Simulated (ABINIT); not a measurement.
# Excitons of CdS (Greenockite): kernels and approximations, part 3 of 3

Aim: the absorption spectrum of CdS (Greenockite) with electron-hole interaction, and what each part of the kernel does.

ABINIT 10.8.3; PBE and many-body steps on it, plane waves. Known limits of the many-body steps: not at the basis limit; no spin-orbit coupling; coarse k mesh; bindings not settled in the k mesh.

So far. Step 10 (k mesh (9×9×6)): The lowest state lies at 1.987 eV, 0.082 eV under the direct gap. Step 11 (Empty states on the mesh, 12×12×8 mesh, 38 bands): On this mesh the gap is 1.198 eV.

## (12) k mesh (12×12×8)

This step: Bethe-Salpeter equation on PBE with a scissors shift, plane waves, norm-conserving pseudopotentials.

Input file run.abi:

```
acell 3*1.0 Angstrom
rprim 
  4.137000000025 -0.000000000006 0.000000000000
  -2.068500000008 3.582747095481 0.000000000000
  0.000000000000 0.000000000000 6.714400000000
ntypat 2
znucl 48 16
natom 4
typat 1 1 2 2
xred 
  0.666666666667 0.333333333333 0.000000000000
  0.333333333333 0.666666666667 0.500000000000
  0.666666666667 0.333333333333 0.375000000000
  0.333333333333 0.666666666667 0.875000000000
pp_dirpath "pseudos"
pseudos "Cd.upf, S.upf"
ecut 47
ngkpt 12 12 8
nshiftk 1
shiftk 0 0 0
kptopt 1
chksymbreak 0
istwfk *1
occopt 1
irdwfk 1
optdriver 99
bs_calctype 1
mbpt_sciss 0.871 eV
bs_loband 25
nband 27
bs_exchange_term 1
bs_coulomb_term 21
bs_coupling 0
bs_algorithm 1
bs_freq_mesh 0 5 0.05 eV
zcut 0.1 eV
ecuteps 3
ecutwfn 23.5
inclvkb 2
mdf_epsinf 13.58
irdden 1
indata_prefix "in"
outdata_prefix "out"
tmpdata_prefix "tmp"
```

Command:

```bash
> OMP_NUM_THREADS=1 mpirun -n 4 abinit run.abi > log
```

Numbers of over 12 decimals in the logs are rounded to 6 here.

The log of the run:

```text
.Version 10.8.3 of ABINIT. v10.8.2 released Aug 2026.

 Symmetries : space group P6_3 m c (#186); Bravais hP (primitive hexag.)
[... echo of the input left out ...]
== DATASET  1 ==================================================================
-   mpi_nproc: 4, omp_nthreads: 1 (-1 if OMP is not activated)

--- !DatasetInfo
iteration_state: {dtset: 1, }
dimensions: {natom: 4, nkpt: 95, mband: 27, nsppol: 1, nspinor: 1, nspden: 1, mpw: 3700, }
cutoff_energies: {ecut:  23.5, pawecutdg:  -1.0, }
[...]
Writing KS-RPA macroscopic dielectric function without local fields to file: out_RPA_NLF_MDF
 Writing GW-RPA macroscopic dielectric function without local fields to file: out_GW_NLF_MDF
 Writing EXC Macroscopic dielectric function to file: out_EXC_MDF

== END DATASET(S) ==============================================================
================================================================================

 -outvars: echo values of variables after computation  --------
           etotal      0.0000000000E+00
            nband          27
             nkpt          95
          spgroup         186
 [... the other variables as echoed above ...]

 Calculation completed.
```

Wall time 4.2 min (4 MPI ranks of Arm Neoverse V1, shared host); peak memory 4 GiB.

This step gave:

```yaml
direct_gap_of_the_transition_levels: 2.069 eV
transitions_in_the_window: 2304
first_strong_exciton_over_a_fiftieth_of_the_strongest_listed: 2.007 eV
lowest_state: 2.007 eV
binding_of_the_lowest_state_below_the_direct_gap: 0.06172 eV
coulomb_term_of_one_mesh_cell: 0.06197 eV
```

The binding is 1.00 times the screened Coulomb term of one mesh cell (0.06 eV), so it is not shown settled.

The lowest state lies at 2.007 eV, 0.062 eV under the direct gap.

The ε₂ has structure finer than the step of the table below, so its rows give means over 0.2 eV, whole bins alone (the curve runs from 0 to 5 eV). Peaks (eV: height): BSE 2.75: 1.93, 3.35: 2.84, 4.00: 3.03, 4.80: 4.67; no electron-hole interaction 2.85: 1.71, 3.45: 2.42, 4.15: 2.67; Kohn-Sham, no shift 2.00: 1.67, 2.55: 2.44, 3.30: 2.68, 4.45: 5.15.

Mean over the three Cartesian directions of q; broadening 0.1 eV; transition window only. Limits: finite bands, cutoff and mesh; no spin-orbit coupling; exciton not shown settled in the k mesh. The ε₂ by photon energy; means over each step:

| photon energy (eV) | BSE | no electron-hole interaction | Kohn-Sham, no shift |
| --- | --- | --- | --- |
| 0.2 | 0.00519 | 0.00428 | 0.0119 |
| 0.4 | 0.0106 | 0.00875 | 0.0257 |
| 0.6 | 0.0167 | 0.0137 | 0.0450 |
| 0.8 | 0.0240 | 0.0195 | 0.0804 |
| 1.0 | 0.0332 | 0.0266 | 0.196 |
| 1.2 | 0.0459 | 0.0362 | 0.521 |
| 1.4 | 0.0659 | 0.0504 | 0.484 |
| 1.6 | 0.105 | 0.0758 | 1.10 |
| 1.8 | 0.234 | 0.143 | 1.33 |
| 2.0 | 0.635 | 0.444 | 1.50 |
| 2.2 | 0.603 | 0.465 | 1.03 |
| 2.4 | 1.39 | 0.843 | 1.55 |
| 2.6 | 1.63 | 1.35 | 2.20 |
| 2.8 | 1.72 | 1.49 | 1.45 |
| 3.0 | 1.25 | 1.12 | 1.45 |
| 3.2 | 2.00 | 1.27 | 2.42 |
| 3.4 | 2.45 | 2.17 | 2.18 |
| 3.6 | 1.58 | 1.71 | 2.18 |
| 3.8 | 1.81 | 1.27 | 2.20 |
| 4.0 | 2.93 | 2.11 | 3.43 |
| 4.2 | 2.33 | 2.43 | 4.33 |
| 4.4 | 2.49 | 2.03 | 4.94 |
| 4.6 | 2.77 | 2.26 | 4.71 |
| 4.8 | 4.38 | 2.78 | 4.34 |

The window of bands is narrower than in the first exciton run, so this row is not like for like with it.

## (13) Triplet (no exchange term)

run.abi, as its differences from that of step 12:

```diff
@@ -17,3 +17,3 @@
 ecut 47
-ngkpt 12 12 8
+ngkpt 3 3 2
 nshiftk 1
@@ -28,6 +28,6 @@
 mbpt_sciss 0.871 eV
-bs_loband 25
-nband 27
-bs_exchange_term 1
-bs_coulomb_term 21
+bs_loband 22
+nband 28
+bs_exchange_term 0
+bs_coulomb_term 11
 bs_coupling 0
@@ -39,4 +39,3 @@
 inclvkb 2
-mdf_epsinf 13.58
-irdden 1
+irdscr 1
 indata_prefix "in"
```

The log of the run:

```text
.Version 10.8.3 of ABINIT. v10.8.2 released Aug 2026.

 Symmetries : space group P6_3 m c (#186); Bravais hP (primitive hexag.)
[... echo of the input left out ...]
== DATASET  1 ==================================================================
-   mpi_nproc: 4, omp_nthreads: 1 (-1 if OMP is not activated)

--- !DatasetInfo
iteration_state: {dtset: 1, }
dimensions: {natom: 4, nkpt: 6, mband: 28, nsppol: 1, nspinor: 1, nspden: 1, mpw: 3693, }
cutoff_energies: {ecut:  23.5, pawecutdg:  -1.0, }
[...]
Writing KS-RPA macroscopic dielectric function without local fields to file: out_RPA_NLF_MDF
 Writing GW-RPA macroscopic dielectric function without local fields to file: out_GW_NLF_MDF
 Writing EXC Macroscopic dielectric function to file: out_EXC_MDF

== END DATASET(S) ==============================================================
================================================================================

 -outvars: echo values of variables after computation  --------
           etotal      0.0000000000E+00
            nband          28
             nkpt           6
          spgroup         186
 [... the other variables as echoed above ...]

 Calculation completed.
```

Elapsed: 5.2 s, on 4 MPI ranks; peak memory 0.48 GiB; 20 s of CPU time.

The lowest triplet lies at 1.818 eV; without spin-orbit coupling triplets are dark, so no spectrum is read.

## (14) First band above the last

run.abi, as its differences from that of step 13:

```diff
@@ -28,5 +28,5 @@
 mbpt_sciss 0.871 eV
-bs_loband 22
+bs_loband 29
 nband 28
-bs_exchange_term 0
+bs_exchange_term 1
 bs_coulomb_term 11
@@ -35,3 +35,3 @@
 bs_freq_mesh 0 5 0.05 eV
-zcut 0.1 eV
+zcut 0.15 eV
 ecuteps 3
```

The log of the run:

```text
.Version 10.8.3 of ABINIT. v10.8.2 released Aug 2026.

 Symmetries : space group P6_3 m c (#186); Bravais hP (primitive hexag.)
================================================================================
 Values of the parameters that define the memory need of the present run
     intxc =       0    ionmov =       0      iscf =       7    lmnmax =       6
     lnmax =       6     mgfft =      60  mpssoang =       3    mqgrid =    3001
     natom =       4  nloc_mem =       1    nspden =       1   nspinor =       1
    nsppol =       1      nsym =      12    n1xccc =    2501    ntypat =       2
    occopt =       1   xclevel =       2
-    mband =          28        mffmem =           1         mkmem =           2
       mpw =        3693          nfft =       77760          nkpt =           6
================================================================================
  Rough estimation (10% accuracy) of disk space for files :
================================================================================

--------------------------------------------------------------------------------
------------- Echo of variables that govern the present computation ------------
--------------------------------------------------------------------------------
 -outvars: echo values of preprocessed input variables --------
            acell      1.8897261259E+00  1.8897261259E+00  1.8897261259E+00 Bohr

     bs_algorithm           1
     bs_freq_mesh      0.00000000E+00  1.83746611E-01  1.83746611E-03 Hartree
        bs_loband          29
      chksymbreak           0
             ecut      2.35000000E+01 Hartree
          ecuteps      3.00000000E+00 Hartree
          ecutwfn      2.35000000E+01 Hartree
-          fftalg         312
           irdscr           1
[...]
Together with 12 symmetry operations and time-reversal symmetry
 yields    18 points in the full Brillouin Zone.

 vcoul_init : cutoff-mode = AUXILIARY_FUNCTION
 q-points for optical limit:   1
     1)      0.000010    0.000020    0.000030
 setmesh: FFT mesh size selected  =    20x   20x   40
          total number of points  =        16000

 ==== Fundamental parameters for the solution of the Bethe-Salpeter equation: ====
 Algorithm: Direct diagonalization.
 Dimension of the v, W matrices,  npweps  = 147
 Cutoff for the wavefunctions,    npwwfn  = 3693
 Number of k-points in the IBZ,   nkibz   = 6
 Highest empty band included,     nband   = 28
 === Spin UP ===
 Number of resonant transitions          0
 Lowest occupied state                   29
 Highest occupied state                  26
 Lowest unoccupied state                 27
 Highest unoccupied state                28
 Minimum frequency [eV]           Emin    =   0.00
 Maximum frequency [eV]           Emax    =   5.00
 Frequency step [eV]              dE      =   0.05
 Lorentzian broadening [eV]       eta     =   0.15
 RPA L0 with KS energies and KS wavefunctions
 Scissors operator energy [eV] =          0.87
 Local fields effects (v term) included
 Excitonic effects (W term) included
 Full W_GG' included
 W is read from an external SCR file
 Resonant-only calculation (Hermitian case)

 Calculating epsilon_Macro(q-->0,w), along the following directions:
 q = (  1.077544  0.000000  0.000000) [r.l.u.]
 q = (  0.000000  1.077544  0.000000) [r.l.u.]
 q = (  0.000000  0.000000  2.019418) [r.l.u.]
 q = (  1.244241 -0.622121  0.000000) [r.l.u.]
 q = ( -0.000000  1.077544  0.000000) [r.l.u.]
 q = (  0.000000  0.000000  2.019418) [r.l.u.]
 Number of electrons calculated from density =   51.9608; Expected =   52.0000
 average of density, n =  0.077370
 r_s =    1.4558
 omega_plasma =   26.8313 [eV]

. Writing resonant excitonic Hamiltonian on file out_BSR; file size=   0.00 [Gb].

--- !ERROR
message: |
    Wrong number of transitions: my_hsize= 0

--- !ERROR
message: |
    Wrong number of transitions: my_hsize= 0

--- from the log ---
Wrong number of transitions: my_hsize= 0
```

Wall time 2.3 s (4 MPI ranks); peak memory 0.14 GiB.

The run stopped with an error after 2.3 s.

The program's words: Wrong number of transitions: my_hsize= 0

The fault put into this input: a window without a filled band.

## (15) The runs together

Times are wall times on 4 MPI ranks of Arm Neoverse V1, shared host, good to a factor of about two.

| run | mesh | transitions | broadening (eV) | direct gap (eV) | lowest state (eV) | binding (eV) | mesh cell's term (eV) | tallest peak (eV) | height | time |
| --- | --- | --- | --- | --- | --- | --- | --- | --- | --- | --- |
| excitons | 3×3×2 | 180 | 0.1 | 2.069 | 1.850 | 0.219 | 0.248 | 1.85 | 50.2 | 5.2 s |
| model screening | 3×3×2 | 36 | 0.1 | 2.069 | 1.862 | 0.207 | 0.248 | 1.85 | 31.7 | 4.5 s |
| k mesh (6×6×4) | 6×6×4 | 288 | 0.1 | 2.069 | 1.949 | 0.120 | 0.124 | 4.75 | 7.60 | 13 s |
| k mesh (9×9×6) | 9×9×6 | 972 | 0.1 | 2.069 | 1.987 | 0.082 | 0.083 | 4.75 | 5.93 | 54 s |
| k mesh (12×12×8) | 12×12×8 | 2304 | 0.1 | 2.069 | 2.007 | 0.062 | 0.062 | 4.80 | 4.67 | 4.2 min |
| triplet (no exchange term) | 3×3×2 | 180 | 0.1 | 2.069 | 1.818 | 0.251 | 0.248 | - | - | 5.2 s |

## (16) Results

```
excitons                   : lowest state 1.850 eV (not settled in the k mesh)
model screening            : lowest state 1.862 eV (not settled in the k mesh)
k mesh (6×6×4)             : lowest state 1.949 eV (not settled in the k mesh)
k mesh (9×9×6)             : lowest state 1.987 eV (not settled in the k mesh)
k mesh (12×12×8)           : lowest state 2.007 eV (not settled in the k mesh)
triplet (no exchange term) : lowest state 1.818 eV (not settled in the k mesh)
```

**Reading.** On the 3×3×2 mesh the lowest exciton lies at 1.850 eV, 0.219 eV below the direct gap; one cell of the mesh carries a screened Coulomb term of 0.25 eV by a cubic estimate, rough for this lattice, so this binding is not shown settled. Between the two densest meshes the binding falls by 0.97 of the fall in the mesh cell's term (the screened Coulomb energy of a charge repeated on the supercell that the mesh stands for). The binding is still 1.0 times that term, so the mesh does not resolve the exciton and no limit can be drawn. Model screening, against «excitons (3×3×2)»: the lowest state moves by +0.012 eV (keys changed: bs_loband, nband, bs_coulomb_term, irdscr, mdf_epsinf and irdden). k mesh (6×6×4), against «model screening (3×3×2)»: the lowest state moves by +0.087 eV (keys changed: ngkpt). k mesh (9×9×6), against «k mesh (6×6×4)»: the lowest state moves by +0.038 eV (keys changed: ngkpt). k mesh (12×12×8), against «k mesh (9×9×6)»: the lowest state moves by +0.020 eV (keys changed: ngkpt). Triplet (no exchange term), against «excitons (3×3×2)»: the lowest state moves by −0.032 eV (keys changed: bs_exchange_term). Triplets are dark. A rigid shift treats all transitions alike. In the G0W0 table the openings from the upper filled bands to the empty bands at the same k run from +0.87 to +0.98 eV (median +0.93), where the shift is +0.87 eV, so peaks stand off by such differences. Lines within a few meV of each other can be one level split by numerical noise, or distinct levels. Screening is static and electronic alone, and only transitions inside the band window count. The 3×3×2 mesh is coarse for this cell, which bears on the long-range parts of exchange and screening. The many-body steps are scalar-relativistic: spin-orbit coupling is not in them.

[Paths, hosts, dates, memory and timing lines, banners, echoed tables and standing remarks are left out of the program output.]

[Logs are printed without paths, hosts, clocks, repeated set-up lines and the standing remarks that a program may print on its own settings, such as how far it seeks lower states.]

[Runs of the session that timed out or met a known fault of the program may be left out.]

[Hosts, paths, dates, database ids (printed as entryN), source tags and the programs' standing remarks are cut or masked in the printed files.]

[G0W0 gaps are taken among the corrected bands and points alone; a level outside them can change the order at an edge.]

[Where the unnamed code stands beside ABINIT at settings called matched, ABINIT's density can come from a denser mesh and the files from another edition; pairs whose starting gaps differed by over 0.03 eV were left out, so agreement reads better than it is.]
